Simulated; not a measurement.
## Quasiparticle gap of PtSe2 (layers cut from the bulk crystal)

Aim: the quasiparticle gap of PtSe2 (layers cut from the bulk crystal), starting from PBE.

Method: PBE, then G0W0 on it, plane waves, PAW.

### Step 1. Starting point

The cell holds 6 atoms: 4 Se and 2 Pt. Its edges and angles: a = 3.724 Å, b = 3.724 Å, c = 42.400 Å, α = 90.0°, β = 90.0°, γ = 120.0°. It derives from PtSe2. Regions: layer 1, 3 atoms (2 Se and 1 Pt); layer 2, 3 atoms (2 Se and 1 Pt). Vacuum lies along c.

The start is a generated structure, not a measured one. At the settings of the band run the largest force is still 0.12 eV/Å. Spin-orbit coupling is left out unless a step names it. The default PAW set here is soft_2. Its files were made with PBE. The Coulomb interaction is cut off across the vacuum.

### Step 2. Relaxing the structure

The structure is relaxed first.

This step: DFT, PBE-D3(BJ), plane waves, PAW.

input.yaml reads:

```yaml
crystal:
  lattice:
    - [3.724, 0.0, 0.0]
    - [-1.862, 3.2250786037, 0.0]
    - [0.0, 0.0, 42.4]
  atoms:
    - { symbol: Se, position: [0.66666667, 0.33333333, 0.410459902] }
    - { symbol: Pt, position: [0.0, 0.0, 0.4403066073] }
    - { symbol: Se, position: [0.33333333, 0.66666667, 0.4701533036] }
    - { symbol: Se, position: [0.66666667, 0.33333333, 0.5298466964] }
    - { symbol: Pt, position: [0.0, 0.0, 0.5596933927] }
    - { symbol: Se, position: [0.33333333, 0.66666667, 0.589540098] }
  periodic: [true, true, false]
kpoints:
  mp_grid: { grid: [6, 6, 1] }
hamiltonian:
  xc: pbe
  dispersion: d3bj
scf:
  occupations: { method: fermi_dirac, width: 0.02 }
relax:
  f_tol: 0.01
  max_steps: 100
  cell: {}
```

The run is started by

```
$ dft run input.yaml --threads 3 --pin off --max-ram 92160MiB --backend cuda --events-out ev --progress --plain --runs-dir out --devices 1 --max-vram 13GiB
```

Numbers of over 12 decimals in the logs are rounded to 6 here.

What it wrote:

```text
GPUs: using 1 of 1 available (devices: 1).
Engine: dft, x86_64-unknown-linux-gnu
Pseudopotentials: kind: paw
Pseudopotential: Se, paw, valence charge 16, recommended cutoff 420 eV (normal), Se.paw
Pseudopotential: Pt, paw, valence charge 18, recommended cutoff 420 eV (normal), Pt.paw
Functional definition: PBE
  parameter kappa = 0.804
  parameter beta = 0.066725
  exchange = pbe_x(kappa = kappa, mu = beta*pi^2/3)
  correlation = pbe_c(beta = beta)
device memory: the entry about to start is reckoned to put 4.8 GiB on a device that reports 51.8 GiB free (of which the cap on the GPU budget leaves the run 13.0 GiB)
GPU FFT provider: cuFFT
GPU libraries: cuBLAS 13.8.2, cuFFT 12.4.0, cuSOLVER 12.3.4
Crystal: 6 atoms, lattice volume = 509.232 Å³
Basis set: ecut = 420 eV, 9993 PW (Γ), exchange–correlation on 50×50×576 points (8 copies of the dense FFT grid, shifted against one another)
Bands: 60, of which v1, the nominal top of the filled ones, is band 50 counted from 1 (49 counted from 0)
Symmetry: 12 space group operations
Space group: P-3m1 (ITA 164), of the structure as read, at distance tolerance 8.0e-5 Å
k-points: 7 of 36
Non-local potential: Se, projectors of the file, l = 0: 2, l = 1: 2, l = 2: 3, l = 3: 1
Non-local potential: Pt, projectors of the file, l = 0: 3, l = 1: 2, l = 2: 2, l = 3: 1
PAW form: soft (Blöchl's): semilocal exchange-correlation on the pseudo side does not see the compensation charge
PAW one-centre angular grid: Se, 590 points (default); XC on 64 Gauss nodes
PAW one-centre angular grid: Pt, 590 points (default); XC on 64 Gauss nodes
Initial density: superposition of atomic densities (neutral atoms: chi_scale 0, normalization atom), corrected by the library's trained network
Initial wavefunctions: pseudopotential atomic-orbital guess
GPU buffer pool allocated for 180000 grid points (all kernels)
GPU transforms: local potential and band sums: pruned to the plane-wave sphere, on 25×25×288
Functional: x = pbe(κ = 0.804, μ = 0.219515), c = pbe(β = 0.066725)
SCF iter   1: F=—  HF=-46926.894732 eV  |F-HF|=—  |Δ(HF+E_count)|=         —  Δρ=1.60e-3  dr2=1.35e-2  ethr=1.77e-3  ⟨swp⟩=14.6  Hψ=2404  notcnv=0  defer=2
preconditioner: auto → Resta (q_TF=auto, 2.080 Å⁻¹)  ε∞=2.3  [insulator: Δε(μ)=0.882 eV  Ē_g=9.735 eV  σ=0.020 eV  W_gap=1.00  n_scr=82 (ndim 8)  ℏωp=10.9 eV  f_vac=0.742  D(μ)=0.00/eV (n_scr^D=0)  ε∞_Penn≈2.3  vacuum switching on, ρ_ref=6.9e-3 e/Å³]
SCF iter   2: F=—  HF=-46926.883463 eV  |F-HF|=—  |Δ(HF+E_count)|=   1.13e-2  Δρ=9.20e-4  dr2=1.29e-2  ethr=1.35e-5  ⟨swp⟩=4.3  Hψ=1178  notcnv=0  defer=32
SCF iter   3: F=—  HF=-46926.882571 eV  |F-HF|=—  |Δ(HF+E_count)|=   8.92e-4  Δρ=5.18e-4  dr2=2.59e-3  ethr=1.29e-5  ⟨swp⟩=2.9  Hψ=551  notcnv=0  defer=32
SCF iter   4: F=—  HF=-46926.882972 eV  |F-HF|=—  |Δ(HF+E_count)|=   4.01e-4  Δρ=3.42e-4  dr2=1.39e-3  ethr=2.59e-6  ⟨swp⟩=3.0  Hψ=662  notcnv=0  defer=32
SCF iter   5: F=—  HF=-46926.883119 eV  |F-HF|=—  |Δ(HF+E_count)|=   1.46e-4  Δρ=1.17e-4  dr2=1.62e-4  ethr=1.39e-6  ⟨swp⟩=2.4  Hψ=500  notcnv=0  defer=32
SCF iter   6: F=—  HF=-46926.882691 eV  |F-HF|=—  |Δ(HF+E_count)|=   4.28e-4  Δρ=2.63e-5  dr2=2.08e-6  ethr=1.62e-7  ⟨swp⟩=2.7  Hψ=614  notcnv=0  defer=32
SCF iter   7: F=—  HF=-46926.883239 eV  |F-HF|=—  |Δ(HF+E_count)|=   5.48e-4  Δρ=6.97e-6  dr2=2.00e-7  ethr=2.08e-9  ⟨swp⟩=3.9  Hψ=968  notcnv=0  defer=32
SCF iter   8: F=-46926.883239 eV  HF=-46926.883239 eV  |F-HF|=7.18e-8  |Δ(HF+E_count)|=   4.20e-7  Δρ=1.83e-6  dr2=1.43e-8  ethr=1.00e-10  ⟨swp⟩=6.9  Hψ=1775  notcnv=0
SCF 1 converged in 8 iterations: F = -46926.883239 eV  dr2 = 1.43e-8
  greatest PAW one-centre occupation: 1.000 electrons in one spin orbital (limit 2), on the Pt atom at site 4 (counted from 0), in its partial waves of l = 0
relax step   1: F+E_penalty+E_count = -46926.88323941 eV  Δ(F+E_penalty+E_count) = +0.000e0 eV  max|allowed force component| = 6.788e-1 eV/Å  Δτ_max = 0.0000 Å  P = +3.353 N/m  Ω = 509.232 Å³  fix = [c, alpha, beta]  reactions: c +0.000 N/m  (8 SCF iters, dr2 threshold 1.00e-7 eV, accepted)
[...]
relax step   2: F+E_penalty+E_count = -46926.88953111 eV  Δ(F+E_penalty+E_count) = -6.292e-3 eV  max|allowed force component| = 6.486e-1 eV/Å  Δτ_max = 0.1909 Å  P = -1.288 N/m  Ω = 507.004 Å³  energy of the carried Pulay correction = +1.117e-4 eV  fix = [c, alpha, beta]  reactions: c -0.000 N/m  (8 SCF iters, dr2 threshold 6.00e-7 eV, accepted)
[...]
relax step   3: F+E_penalty+E_count = -46926.95291950 eV  Δ(F+E_penalty+E_count) = -6.339e-2 eV  max|allowed force component| = 2.888e-2 eV/Å  Δτ_max = 0.1055 Å  P = -0.198 N/m  Ω = 512.331 Å³  energy of the carried Pulay correction = -1.545e-4 eV  fix = [c, alpha, beta]  reactions: c -0.000 N/m  (8 SCF iters, dr2 threshold 6.00e-7 eV, accepted)
[...]
relax step   4: F+E_penalty+E_count = -46926.95490536 eV  Δ(F+E_penalty+E_count) = -1.986e-3 eV  max|allowed force component| = 1.238e-2 eV/Å  Δτ_max = 0.0333 Å  P = +0.073 N/m  Ω = 512.558 Å³  energy of the carried Pulay correction = -1.657e-4 eV  fix = [c, alpha, beta]  reactions: c +0.000 N/m  (8 SCF iters, dr2 threshold 5.21e-8 eV, accepted)
[...]
relax step   5: F+E_penalty+E_count = -46926.95497989 eV  Δ(F+E_penalty+E_count) = -7.454e-5 eV  max|allowed force component| = 1.123e-3 eV/Å  Δτ_max = 0.0072 Å  P = +0.013 N/m  Ω = 512.804 Å³  energy of the carried Pulay correction = -1.780e-4 eV  fix = [c, alpha, beta]  reactions: c +0.000 N/m  (9 SCF iters, dr2 threshold 9.57e-9 eV, accepted)
[...]
relax step   6: F+E_penalty+E_count = -46926.95515479 eV  Δ(F+E_penalty+E_count) = -1.749e-4 eV  max|allowed force component| = 1.153e-3 eV/Å  Δτ_max = 0.0000 Å  P = +0.011 N/m  Ω = 512.804 Å³  fix = [c, alpha, beta]  reactions: c +0.000 N/m  stress off target by 1.14e-2 N/m on what of the cell is left free  SCF on the basis re-selected at this cell (its energy is not comparable with the rows above)  (9 SCF iters)
basis re-selected at this cell: Δ(F+E_penalty+E_count) = -1.749e-4 eV, ΔP = -0.002 N/m vs the last step (what re-selecting the basis moved, of the pressure what is left beyond the Pulay correction that the steps carried, after the strain that the cell walked since its last selection, with what the two solves' SCF thresholds leave and, on support functions, any second-order correction that the steps lacked; it is no m [...]
SCF converged after 9 iterations
an eigenvalue changed by more than its tolerance at an iteration that met the thresholds in force, so the SCF went on 1 time: the last check found none over its tolerance
Free energy (F): -46926.955155 eV
Harris-Foulkes:  -46926.955155 eV  (|F-HF|=4.51e-10)
Internal energy: -46926.955155 eV  (E = F + TS)
E sigma→0 (E₀):  -46926.955155 eV
Fermi energy:    -4.721279 eV
--- Per-component energies (eV) ---
  E_band       = -3705.398284
  E_kinetic    = 1747.847563
  E_local      = -574129.557666  (includes V_loc(G=0)·N_el)
  E_nonlocal   = -1980.946014
  E_hartree    = 285681.355627
  E_xc         = -940.490244
  E_vxc        = -998.605768  (∫ρ·V_xc dr)
  E_paw        = -26555.907363  (= ΣΔE_a)
  E_vpaw       = 293.154642  (= ΣTr[D̂ρ^β])
  E_aug_tail   = -0.001976  (compensation charges beyond the density's cutoff)
  E_ewald      = 269253.071725
  E_disp       = -2.326806  (pairwise vdW)
  E_smearing   = -0.000000  (= −TS)
  E_closure    = -0.000000  (closes the sum)
  Σ components = -46926.955155   (vs F -46926.955155, Δ=0.00e0)
--- Forces (eV/Å), atoms counted from 1 ---
  atom   1  Se     0.00000000    -0.00000000    -0.00008638
  atom   2  Pt    -0.00000000     0.00000000    -0.00047277
  atom   3  Se     0.00000000     0.00000000    -0.00115268
  atom   4  Se    -0.00000000    -0.00000000     0.00115268
  atom   5  Pt     0.00000000    -0.00000000     0.00047277
  atom   6  Se    -0.00000000     0.00000000     0.00008638
  max |Σ_I F_I| component: 5.78e-18 eV/Å
--- 2D stress c σ (N/m, compression-positive) ---
        0.011353      -0.000000      -0.000000
       -0.000000       0.011353      -0.000000
       -0.000000      -0.000000       0.000000
  P = ½ c Tr σ = 0.0114 N/m
--- Band table (eV; the first three rows and the last of 7) ---
  k-point 0: bands = [... 46 lower, -6.0826, -5.7203, -5.7203, -5.0371, -3.1674, -3.1674, -2.5836, -2.5836, ... 6 higher]
  k-point 1: bands = [... 46 lower, -6.1567, -5.8895, -5.7554, -5.1712, -3.9637, -3.5909, -3.5217, -2.8119, ... 6 higher]
  k-point 2: bands = [... 46 lower, -6.8948, -6.7346, -6.4780, -5.7712, -4.3157, -3.6163, -3.3338, -2.7938, ... 6 higher]
  k-point 6: bands = [... 46 lower, -7.0060, -7.0060, -6.5427, -6.5427, -4.3764, -4.3764, -3.1601, -3.1601, ... 6 higher]
  the weakly bound empty levels are not read free of the cell's end (no_gap_told)
--- Relaxed structure (5 steps of the walk, 5 accepted, 1 SCFs on fresh bases) ---
  F+E_penalty+E_count = -46926.95515479 eV   max|allowed force component| = 1.153e-3 eV/Å   (the final SCF, on the basis selected at the relaxed cell)
  cell:  # Å, volume = 512.8037 Å³
    - [3.737036, 0.0, 0]
    - [-1.868518, 3.236368, 0]
    - [0, 0, 42.4]
  atoms:
    - { symbol: Se, position: [0.666667, 0.333333, 0.411445] }
    - { symbol: Pt, position: [3.3626151068492695e-18, 0, 0.442610] }
    - { symbol: Se, position: [0.333333, 0.666667, 0.472935] }
    - { symbol: Se, position: [0.666667, 0.333333, 0.527065] }
    - { symbol: Pt, position: [-3.3626151068492688e-18, 0, 0.557390] }
    - { symbol: Se, position: [0.333333, 0.666667, 0.588555] }
```

Run time: 14 s. Hardware: 1 × NVIDIA H100 80GB HBM3 (shared by 6 runs) with 3 threads of AMD EPYC 7R13 (Zen 3), shared host; peak memory 1.1 GiB.

The steps of the relaxation:

| step | energy less that of the first step (eV) | largest force component (eV/Å) | volume (Å³) |
| --- | --- | --- | --- |
| 1 | 0.0000 | 0.6788 | 509.23 |
| 2 | -0.0063 | 0.6486 | 507.00 |
| 3 | -0.0697 | 0.0289 | 512.33 |
| 4 | -0.0717 | 0.0124 | 512.56 |
| 5 | -0.0717 | 0.0011 | 512.80 |
| 6* | -0.0719 | 0.0012 | 512.80 |

Relaxation steps marked * repeat the geometry before them on a plane-wave basis chosen anew for their cell, so energy and pressure can jump there.

Forces are held to the 12 operations that the run works with; a distortion that breaks them can't arise in this run.

| cell as run | before | after | change |
| --- | --- | --- | --- |
| a (Å) | 3.724 | 3.737 | +0.4 % |
| b (Å) | 3.724 | 3.737 | +0.4 % |

The atoms that moved most (Å, along periodic axes as changes of fractional coordinates times the final cell, across vacuum about the mean position):

| atom | dx | dy | dz | length |
| --- | --- | --- | --- | --- |
| Se3 | 0.000 | 0.000 | 0.118 | 0.118 |
| Se4 | 0.000 | 0.000 | -0.118 | 0.118 |
| Pt5 | 0.000 | 0.000 | -0.098 | 0.098 |
| Pt2 | 0.000 | 0.000 | 0.098 | 0.098 |
| Se6 | 0.000 | 0.000 | -0.042 | 0.042 |
| Se1 | 0.000 | 0.000 | 0.042 | 0.042 |

The relaxed structure:

```cif
data_structure
_symmetry_space_group_name_H-M 'P 1'
_symmetry_Int_Tables_number 1
_cell_length_a 3.7370
_cell_length_b 3.7370
_cell_length_c 42.4000
_cell_angle_alpha 90.000
_cell_angle_beta 90.000
_cell_angle_gamma 120.000
_cell_volume 512.80
loop_
_atom_site_label
_atom_site_type_symbol
_atom_site_fract_x
_atom_site_fract_y
_atom_site_fract_z
_atom_site_occupancy
Se1 Se 0.66667 0.33333 0.41144 1
Pt2 Pt 0.00000 0.00000 0.44261 1
Se3 Se 0.33333 0.66667 0.47293 1
Se4 Se 0.66667 0.33333 0.52707 1
Pt5 Pt 0.00000 0.00000 0.55739 1
Se6 Se 0.33333 0.66667 0.58856 1
```

The program's warnings for this run: band table not solved further.

### Step 3. Bands along the symmetry lines

Levels along a band path and on the mesh show where this functional puts the band edges.

This step: DFT, PBE, plane waves, PAW.

The cell differs from the one that the last finished run ended in (c 42.400 → 38.200 Å).

input.yaml reads:

```yaml
crystal:
  lattice:
    - [3.7370364377, 0.0, 0.0]
    - [-1.8685182188, 3.2363684899, 0.0]
    - [0.0, 0.0, 38.2]
  atoms:
    - { symbol: Se, position: [0.6666666667, 0.3333333333, 0.4017085392] }
    - { symbol: Pt, position: [0.0, 0.0, 0.4363005368] }
    - { symbol: Se, position: [0.3333333333, 0.6666666667, 0.4699591123] }
    - { symbol: Se, position: [0.6666666667, 0.3333333333, 0.5300408877] }
    - { symbol: Pt, position: [0.0, 0.0, 0.5636994632] }
    - { symbol: Se, position: [0.3333333333, 0.6666666667, 0.5982914608] }
  periodic: [true, true, false]
kpoints:
  mp_grid: { grid: [6, 6, 1] }
  band_path:
    path:
      - [0, 0, 0]
      - [0.5, 0, 0]
      - [0.3333333333333, 0.3333333333333, 0]
      - [0, 0, 0]
    npoints: 10
hamiltonian:
  xc: pbe
scf:
  occupations: { method: fermi_dirac, width: 0.02 }
  n_extra_bands: 6
output:
  eigenvalues: true
  forces: true
  stress: true
  write_density: true
  write_potential: true
  elf: true
  volumetric_format: npy
```

What it wrote:

```text
[...]
GPUs: using 1 of 1 available (devices: 1).
[...]
GPU FFT provider: cuFFT
GPU libraries: cuBLAS 13.8.2, cuFFT 12.4.0, cuSOLVER 12.3.4
Crystal: 6 atoms, lattice volume = 462.007 Å³
Basis set: ecut = 420 eV, 9067 PW (Γ), exchange–correlation on 50×50×512 points (8 copies of the dense FFT grid, shifted against one another)
Bands: 56, of which v1, the nominal top of the filled ones, is band 50 counted from 1 (49 counted from 0)
Symmetry: 12 space group operations
[...]
k-points: 7 of 36
[...]
GPU buffer pool allocated for 160000 grid points (all kernels)
[...]
SCF iter   1: F=—  HF=-46924.645508 eV  |F-HF|=—  |Δ(HF+E_count)|=         —  Δρ=1.95e-3  dr2=4.52e-2  ethr=1.77e-3  ⟨swp⟩=13.3  Hψ=2123  notcnv=0
[...]
SCF iter   8: F=-46924.628353 eV  HF=-46924.628353 eV  |F-HF|=5.18e-8  |Δ(HF+E_count)|=   5.17e-7  Δρ=1.62e-6  dr2=1.50e-8  ethr=1.00e-10  ⟨swp⟩=23.6  Hψ=4177  notcnv=0
SCF 1 converged in 8 iterations: F = -46924.628353 eV  dr2 = 1.50e-8
[...]
NSCF: frozen V_eff on 31 k-points
WARN: The input density's exchange-correlation potential varies sharply where the density is thin. Do not read a vacuum level from v_tot or v_xc, or from such a field of the output density. On a cell that repeats whose density bears no net charge and no dipole along the vacuum's axis use v_es (v_loc + v_h of the components); under efield.dipole_correction with no amplitude use v_es + v_field, which holds any external [...]
SCF converged after 8 iterations
Free energy (F): -46924.628353 eV
[...]
Internal energy: -46924.628353 eV  (E = F + TS)
E sigma→0 (E₀):  -46924.628353 eV
Fermi energy:    -4.721306 eV
[...]
--- Forces (eV/Å), atoms counted from 1 ---
  atom   1  Se    -0.00000000    -0.00000000    -0.11577372
  atom   2  Pt     0.00000000     0.00000000    -0.11598864
  atom   3  Se    -0.00000000     0.00000000    -0.05916964
  atom   4  Se     0.00000000    -0.00000000     0.05916964
  atom   5  Pt    -0.00000000    -0.00000000     0.11598864
  atom   6  Se     0.00000000     0.00000000     0.11577372
  max |Σ_I F_I| component: 2.78e-17 eV/Å
--- 2D stress c σ (N/m, compression-positive) ---
        3.155765       0.000000       0.000000
        0.000000       3.155765       0.000000
        0.000000       0.000000       0.000000
  P = ½ c Tr σ = 3.1558 N/m
--- Band table (eV; the first three rows and the last of 7) ---
  k-point 0: bands = [... 46 lower, -6.0827, -5.7203, -5.7203, -5.0371, -3.1675, -3.1675, -2.5837, -2.5837, ... 2 higher]
  k-point 1: bands = [... 46 lower, -6.1567, -5.8895, -5.7554, -5.1713, -3.9637, -3.5909, -3.5217, -2.8119, ... 2 higher]
  k-point 2: bands = [... 46 lower, -6.8949, -6.7347, -6.4780, -5.7712, -4.3157, -3.6163, -3.3338, -2.7938, ... 2 higher]
  k-point 6: bands = [... 46 lower, -7.0060, -7.0060, -6.5428, -6.5428, -4.3764, -4.3764, -3.1601, -3.1601, ... 2 higher]
```

The job ended after 6.5 s (1 × NVIDIA H100 80GB HBM3 (shared by 6 runs) with 3 threads; peak memory 1.1 GiB).

This step gave:

```
filled bands                    : 50
gap                             : 0.2183 eV
valence top at                  : k = (0.100, 0.000, 0.000)
conduction bottom at            : k = (0.250, 0.000, 0.000)
least direct gap                : 0.7882 eV
cell height                     : 38.2 Å
thickness between outer atoms   : 7.509 Å
ionisation potential (top face) : 4.778 eV
electron affinity (top face)    : 4.559 eV
```

Over mesh and path the gap is 0.218 eV, from k = (0.100, 0.000, 0.000) to k = (0.250, 0.000, 0.000). The least direct gap found is 0.788 eV, at k = (0.100, 0.100, 0.000). The program's warnings for this run: xc potential rough in thin density.

Electronic bands along the path, in eV, zero at the top of the highest nominally filled band:

| point | band 47 | band 48 | band 49 | band 50 | band 51 | band 52 | band 53 | band 54 |
| --- | --- | --- | --- | --- | --- | --- | --- | --- |
| Γ | -1.30 | -0.94 | -0.94 | -0.26 | 1.61 | 1.61 | 2.19 | 2.19 |
| halfway | -1.66 | -1.35 | -1.23 | -0.76 | 0.22 | 1.14 | 1.38 | 1.91 |
| M | -2.92 | -2.77 | -2.64 | -1.68 | 1.05 | 1.24 | 1.65 | 2.13 |
| halfway | -2.59 | -2.27 | -1.95 | -1.55 | 0.73 | 0.92 | 1.23 | 1.89 |
| K | -2.23 | -2.23 | -1.77 | -1.77 | 0.40 | 0.40 | 1.62 | 1.62 |
| halfway | -1.61 | -1.47 | -1.42 | -0.74 | 0.54 | 0.87 | 0.90 | 1.82 |
| Γ | -1.30 | -0.94 | -0.94 | -0.26 | 1.61 | 1.61 | 2.19 | 2.19 |

ELF in the ca plane at fractional y = 0.000, with atoms of Pt within 0.2 Å of it. It is the smooth field of the valence electrons, not physical close to the nuclei.

Values, 6 rows by 16 columns, each cell a mean:
```
0.00 0.00 0.00 0.00 0.00 0.01 0.05 0.27 0.60 0.45 0.14 0.06 0.31 0.62 0.40 0.12
0.00 0.00 0.00 0.00 0.00 0.06 0.28 0.41 0.33 0.35 0.29 0.17 0.39 0.33 0.37 0.37
0.00 0.00 0.00 0.00 0.01 0.18 0.59 0.60 0.26 0.44 0.49 0.32 0.56 0.23 0.49 0.65
0.00 0.00 0.00 0.00 0.01 0.15 0.53 0.57 0.27 0.42 0.45 0.29 0.53 0.25 0.47 0.60
0.00 0.00 0.00 0.00 0.00 0.03 0.17 0.32 0.40 0.34 0.22 0.11 0.32 0.41 0.33 0.25
0.00 0.00 0.00 0.00 0.00 0.00 0.04 0.29 0.65 0.51 0.14 0.05 0.35 0.66 0.46 0.11
```
Columns run along c (16.0 Å, from fractional 0.21 to 0.63 of the cell), rows up along a (3.7 Å). Atoms in or near the plane, at fractional coordinates: Pt at (0.44, 0.00), Pt at (0.56, 0.00).

Electrostatic potential energy in the ca plane at fractional y = 0.000, with atoms of Pt within 0.2 Å of it. With pseudopotentials it is smooth inside the atoms' cores, unlike the true potential.

Ten even steps from '0' (-72 eV) to '9' (0 eV), each cell a mean:
```
99999999999999999999972001699999998400048999
99999999999999999999985225899999999732379999
99999999999999999999998778999999999887889999
99999999999999999999999999999999999999999999
99999999999999999998889999888999988999998899
99999999999999999999899999988999988999998899
99999999999999999999999889999999999988899999
99999999999999999999997557899999999865689999
99999999999999999999983002799999998510158999
99999999999999999999971000599999998300038999
```
Columns run along c (16.0 Å, from fractional 0.21 to 0.63 of the cell; values clipped at the 3rd and 97th percentile), rows up along a (3.7 Å). Atoms in or near the plane, at fractional coordinates: Pt at (0.44, 0.00), Pt at (0.56, 0.00).

(Part 1 of 2 ends here.)

[Paths, hosts, dates, memory and timing lines, banners, echoed tables and standing remarks are left out of the program output.]

[Logs are printed without paths, hosts, clocks, repeated set-up lines and the standing remarks that a program may print on its own settings, such as how far it seeks lower states.]

[Runs of the session that timed out or met a known fault of the program may be left out.]

[Cells called generated may have been cut or substituted from an entry of the Crystallography Open Database or the Materials Project.]

[Hosts, paths, dates, database ids (printed as entryN), source tags and the programs' standing remarks are cut or masked in the printed files.]
